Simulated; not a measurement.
# MoPO5: parallel and opposed starts, part 2 of 2

Aim: find out whether MoPO5 carries moments, and which collinear order costs least.

Plane-wave spin-polarised DFT; first run at PBE with U = 2 eV on Mo d; each input names its own settings.

So far, largest site moment (μB): step 2 (order 1, typed as ferro ++) 0.399.

### Step 3. Start 2: antiferro +−

Level of this step: PBE with U = 2 eV on Mo d; plane-wave spin-polarised DFT, collinear, default PAW files, self-consistent single point.

Opposed moments come next; the k mesh has the same density, so that energies compare.

The shells start from the occupation matrices of the lowest run so far, in the hope that the orders share one orbital state.

input.yaml reads:

```yaml
crystal:
  lattice:
    - [6.20613052, 0.0, 0.0]
    - [0.0, 6.20613052, 0.0]
    - [0.0, 0.0, 4.21419894]
  atoms:
    - { symbol: Mo, position: [0.0, 0.5, 0.80537264], spin: 2.0 }
    - { symbol: Mo, position: [0.5, 0.0, 0.19462736], spin: -2.0 }
    - { symbol: P, position: [0.5, 0.5, 0.5] }
    - { symbol: P, position: [0.0, 0.0, 0.5] }
    - { symbol: O, position: [0.69291318, 0.55586234, 0.70942399] }
    - { symbol: O, position: [0.05586234, 0.80708682, 0.70942399] }
    - { symbol: O, position: [0.94413766, 0.19291318, 0.70942399] }
    - { symbol: O, position: [0.30708682, 0.44413766, 0.70942399] }
    - { symbol: O, position: [0.5, 0.0, 0.79686134] }
    - { symbol: O, position: [0.0, 0.5, 0.20313866] }
    - { symbol: O, position: [0.19291318, 0.05586234, 0.29057601] }
    - { symbol: O, position: [0.55586234, 0.30708682, 0.29057601] }
    - { symbol: O, position: [0.44413766, 0.69291318, 0.29057601] }
    - { symbol: O, position: [0.80708682, 0.94413766, 0.29057601] }
magnetization:
  spin_polarized: true
kpoints:
  mp_grid: { grid: [6, 6, 6] }
hamiltonian:
  xc: pbe
  hubbard:
    occupation_matrices:
      a0_more:
        matrix:
          - [0.3926, 0.0, 0.0, 0.0, 0.0]
          - [0.0, 0.3804, 0.0, 0.0, 0.0]
          - [0.0, 0.0, 0.3804, 0.0, 0.0]
          - [0.0, 0.0, 0.0, 0.3882, 0.1864]
          - [0.0, 0.0, 0.0, 0.1864, 0.9094]
      a0_less:
        matrix:
          - [0.3718, 0.0, 0.0, 0.0, 0.0]
          - [0.0, 0.3402, 0.0, 0.0, 0.0]
          - [0.0, 0.0, 0.3402, 0.0, 0.0]
          - [0.0, 0.0, 0.0, 0.3146, -0.0182]
          - [0.0, 0.0, 0.0, -0.0182, 0.203]
      a1_more:
        matrix:
          - [0.3926, 0.0, 0.0, 0.0, 0.0]
          - [0.0, 0.3804, 0.0, 0.0, 0.0]
          - [0.0, 0.0, 0.3804, 0.0, 0.0]
          - [0.0, 0.0, 0.0, 0.3882, 0.1864]
          - [0.0, 0.0, 0.0, 0.1864, 0.9094]
      a1_less:
        matrix:
          - [0.3718, 0.0, 0.0, 0.0, 0.0]
          - [0.0, 0.3402, 0.0, 0.0, 0.0]
          - [0.0, 0.0, 0.3402, 0.0, 0.0]
          - [0.0, 0.0, 0.0, 0.3146, -0.0182]
          - [0.0, 0.0, 0.0, -0.0182, 0.203]
    sites:
      - { site: 0, l: d, u_eff: 2.0, starting_ns: [{ spin: up, occupation_matrix: a0_more }, { spin: down, occupation_matrix: a0_less }] }
      - { site: 1, l: d, u_eff: 2.0, starting_ns: [{ spin: up, occupation_matrix: a1_less }, { spin: down, occupation_matrix: a1_more }] }
scf:
  occupations: { method: fermi_dirac, width: 0.1 }
  lower_state_search: "off"
checkpoint:
  write: ground.run
  compress: false
  write_wavefunctions: false
  write_every: 100000
```

The run is started by

```console
$ dft run input.yaml --threads 4 --pin off --max-ram 15360MiB --backend cpu --events-out ev --progress --plain --runs-dir out
```

Numbers of over 12 decimals in the logs are rounded to 6 here.

The log of the run:

```text
[...]
Crystal: 14 atoms, lattice volume = 162.314 Å³
Basis set: ecut = 420 eV, 3179 PW (Γ)
Bands: 65, of which v1, the nominal top of the filled ones, is band 49 counted from 1 (48 counted from 0)
Symmetry: 4 space group operations
[...]
k-points: 44 of 216 (time reversal used)
[...]
Starting moments: Σ|m| = 4 μB on 2 of 14 sites
Starting magnetic order: antiferromagnet; an inversion exchanges its spin sublattices: spin-degenerate at every k-point
[...]
SCF iter   1: F=—  HF=-17106.967175 eV  |F-HF|=—  |Δ(HF+E_count)|=         —  Δρ=8.71e-2 (↑8.71e-2 ↓8.71e-2)  dr2=4.26e1  dr2_m=1.88e0  M=-0.000 μB ∫|m|=2.354 μB  β_m=0.30  ethr=3.10e-3  ⟨swp⟩=7.1  Hψ=25750  notcnv=0  defer=141
[...]
SCF iter  15: F=-17097.074982 eV  HF=-17097.074982 eV  |F-HF|=3.42e-10  |Δ(HF+E_count)|=   7.95e-9  Δρ=5.15e-7 (↑5.15e-7 ↓4.86e-7)  dr2=6.83e-10  dr2_m=2.47e-10  M=-0.000 μB ∫|m|=2.265 μB  ethr=3.43e-11  ⟨swp⟩=1.0  Hψ=15554  notcnv=0
SCF 1 converged in 15 iterations: F = -17097.074982 eV  dr2 = 6.83e-10
[...]
SCF converged after 15 iterations
Magnetization: -0.0000 μB (49.0000 up, 49.0000 down)
Absolute magnetization: 2.2744 μB (∫|ρ↑−ρ↓|, with the PAW one-centre terms)
[...]
Per-site moments (μB) at R_I (Å): [(0.392580, 0.691459), (-0.392580, 0.691459), (3.682010752007381e-11, 0.629990), (3.682020193441268e-11, 0.629990), (0.015021, 0.629990), (0.015021, 0.629990), (0.015021, 0.629990), (0.015021, 0.629990), (0.051527, 0.691459), (-0.051527, 0.691459), (-0.015021, 0.629990), (-0.015021, 0.629990), (-0.015021, 0.629990), (-0.015021, 0.629990)]
Free energy (F): -17097.074982 eV
[...]
Internal energy: -17097.074697 eV  (E = F + TS)
E sigma→0 (E₀):  -17097.074839 eV
Entropy (-TS):   -0.000285 eV (-0.020 meV/atom)
Fermi energy:    8.593891 eV
[...]
--- Specified on-site occupations, and those of the state reported ---
  electrons in the specified blocks: 8.0416 specified, 8.0437 found
  site 1 (l=d) ↑: largest change of an orbital's occupation 0.0046; electrons 1.5698 specified, 1.5769 found; spectral distance 0.0037
  site 0 (l=d) ↓: largest change of an orbital's occupation 0.0046; electrons 1.5698 specified, 1.5769 found; spectral distance 0.0037
[...]
Occupation matrices written to <dir>
```

The job ended after 55 s (4 threads of Arm Neoverse V1, shared host; peak memory 1.1 GiB).

Site moment by atom:

| atom | site moment (μB) |
| --- | --- |
| Mo1 | 0.393 |
| Mo2 | -0.393 |
| P3 | 0.000 |
| P4 | 0.000 |
| O5 | 0.015 |
| O6 | 0.015 |
| O7 | 0.015 |
| O8 | 0.015 |
| O9 | 0.052 |
| O10 | -0.052 |
| O11 | -0.015 |
| O12 | -0.015 |
| O13 | -0.015 |
| O14 | -0.015 |

The run ends antiferromagnetic, with moments up to 0.393 μB, 0.240 meV an atom below the first run in free energy.

### Step 4. Start 3: ferro ++

A self-consistent run from these starting moments shows which magnetic state they lead to.

The same order again, its shells started from the orbital state of the lowest run.

input.yaml reads:

```yaml
crystal:
  lattice:
    - [6.20613052, 0.0, 0.0]
    - [0.0, 6.20613052, 0.0]
    - [0.0, 0.0, 4.21419894]
  atoms:
    - { symbol: Mo, position: [0.0, 0.5, 0.80537264], spin: 2.0 }
    - { symbol: Mo, position: [0.5, 0.0, 0.19462736], spin: 2.0 }
    - { symbol: P, position: [0.5, 0.5, 0.5] }
    - { symbol: P, position: [0.0, 0.0, 0.5] }
    - { symbol: O, position: [0.69291318, 0.55586234, 0.70942399] }
    - { symbol: O, position: [0.05586234, 0.80708682, 0.70942399] }
    - { symbol: O, position: [0.94413766, 0.19291318, 0.70942399] }
    - { symbol: O, position: [0.30708682, 0.44413766, 0.70942399] }
    - { symbol: O, position: [0.5, 0.0, 0.79686134] }
    - { symbol: O, position: [0.0, 0.5, 0.20313866] }
    - { symbol: O, position: [0.19291318, 0.05586234, 0.29057601] }
    - { symbol: O, position: [0.55586234, 0.30708682, 0.29057601] }
    - { symbol: O, position: [0.44413766, 0.69291318, 0.29057601] }
    - { symbol: O, position: [0.80708682, 0.94413766, 0.29057601] }
magnetization:
  spin_polarized: true
kpoints:
  mp_grid: { grid: [6, 6, 6] }
hamiltonian:
  xc: pbe
  hubbard:
    occupation_matrices:
      a0_more:
        matrix:
          - [0.392, 0.0, 0.0, 0.0, 0.0]
          - [0.0, 0.3787, 0.0, 0.0, 0.0]
          - [0.0, 0.0, 0.3787, 0.0, 0.0]
          - [0.0, 0.0, 0.0, 0.3872, 0.1882]
          - [0.0, 0.0, 0.0, 0.1882, 0.9083]
      a0_less:
        matrix:
          - [0.3723, 0.0, 0.0, 0.0, 0.0]
          - [0.0, 0.3412, 0.0, 0.0, 0.0]
          - [0.0, 0.0, 0.3412, 0.0, 0.0]
          - [0.0, 0.0, 0.0, 0.3172, -0.016]
          - [0.0, 0.0, 0.0, -0.016, 0.2051]
      a1_more:
        matrix:
          - [0.392, 0.0, 0.0, 0.0, 0.0]
          - [0.0, 0.3787, 0.0, 0.0, 0.0]
          - [0.0, 0.0, 0.3787, 0.0, 0.0]
          - [0.0, 0.0, 0.0, 0.3872, 0.1882]
          - [0.0, 0.0, 0.0, 0.1882, 0.9083]
      a1_less:
        matrix:
          - [0.3723, 0.0, 0.0, 0.0, 0.0]
          - [0.0, 0.3412, 0.0, 0.0, 0.0]
          - [0.0, 0.0, 0.3412, 0.0, 0.0]
          - [0.0, 0.0, 0.0, 0.3172, -0.016]
          - [0.0, 0.0, 0.0, -0.016, 0.2051]
    sites:
      - { site: 0, l: d, u_eff: 2.0, starting_ns: [{ spin: up, occupation_matrix: a0_more }, { spin: down, occupation_matrix: a0_less }] }
      - { site: 1, l: d, u_eff: 2.0, starting_ns: [{ spin: up, occupation_matrix: a1_more }, { spin: down, occupation_matrix: a1_less }] }
scf:
  occupations: { method: fermi_dirac, width: 0.1 }
  lower_state_search: "off"
checkpoint:
  write: ground.run
  compress: false
  write_wavefunctions: false
  write_every: 100000
```

The log of the run:

```text
[...]
Crystal: 14 atoms, lattice volume = 162.314 Å³
Basis set: ecut = 420 eV, 3179 PW (Γ)
Bands: 65, of which v1, the nominal top of the filled ones, is band 49 counted from 1 (48 counted from 0)
Symmetry: 8 space group operations
[...]
k-points: 44 of 216
[...]
Starting moments: Σ|m| = 4 μB on 2 of 14 sites
[...]
Free energy (F): -17097.071620 eV
[...]
Internal energy: -17097.071184 eV  (E = F + TS)
E sigma→0 (E₀):  -17097.071402 eV
Entropy (-TS):   -0.000436 eV (-0.031 meV/atom)
Fermi energy:    8.636543 eV
[...]
--- Specified on-site occupations, and those of the state reported ---
  electrons in the specified blocks: 8.0438 specified, 8.0416 found
[...]
Occupation matrices written to <dir>
[key lines of the parts left out:]
SCF converged after 15 iterations
Magnetization: 2.0000 μB (50.0000 up, 48.0000 down)
```

It took 30 s on 4 threads; peak memory 1.1 GiB.

Site moment by atom:

| atom | site moment (μB) |
| --- | --- |
| Mo1 | 0.399 |
| Mo2 | 0.399 |
| P3 | 0.006 |
| P4 | 0.006 |
| O5 | 0.020 |
| O6 | 0.020 |
| O7 | 0.020 |
| O8 | 0.020 |
| O9 | -0.050 |
| O10 | -0.050 |
| O11 | 0.020 |
| O12 | 0.020 |
| O13 | 0.020 |
| O14 | 0.020 |

The run ends ferromagnetic, with moments up to 0.399 μB.

It ends on the same state as the earlier run of this order.

### Step 5. The states side by side

Lowest of the starts tried; no proof of the ground state. Ranking, by row:

| typed order | final state | order kept | energy over the lowest (meV an atom) | energy (meV a magnetic atom) | largest moment (μB) | net moment (μB a cell) | atoms |
| --- | --- | --- | --- | --- | --- | --- | --- |
| antiferro +- | antiferromagnetic | yes | 0 | 0 | 0.393 | 0 | 14 |
| ferro ++ | ferromagnetic | yes | 0.24 | 1.681 | 0.399 | 2 | 14 |

### Step 6. Summary of results

```json
{"lowest state found": "antiferromagnetic (typed antiferro +−)", "largest site moment in that state": "0.393 μB", "net moment a cell in that state": "0 μB", "next state": "ferromagnetic, 1.68 meV a magnetic atom higher"}
```

In words: Of the runs that finished, the antiferromagnetic state from the start «antiferro +−» lies lowest, with moments up to 0.393 μB, 1.7 meV a magnetic atom below the next, a ferromagnetic state. The two lowest states lie so close that the mesh, the functional or spin–orbit coupling could swap them. The moments on Mo change by no more than 2 % between the orders, so they keep their size.

Caveats: Only 2 distinct collinear end states were compared; further patterns, canted and longer-period orders are not in the ranking. The cell is a computed entry of a database, at its computed volume; whether it is the phase that this substance takes at low temperature was not checked, so the results belong to this structure alone. The self-consistent state leaves out spin–orbit coupling, though moments sit on 4d or 5d atoms. The program's own search for lower states was off in the run that this rests on.

[Logs and program files are shortened in this print: banners, set-up blocks, solver, clock and traceback lines can be left out without a mark of their own.]

[Logs are printed without paths, hosts, clocks, repeated set-up lines and the standing remarks that a program may print on its own settings, such as how far it seeks lower states.]

[Hosts, paths, dates, database ids (printed as entryN), source tags and the programs' standing remarks are cut or masked in the printed files.]

[Where a cell is said to come from a database of computed structures, the database is the Materials Project.]
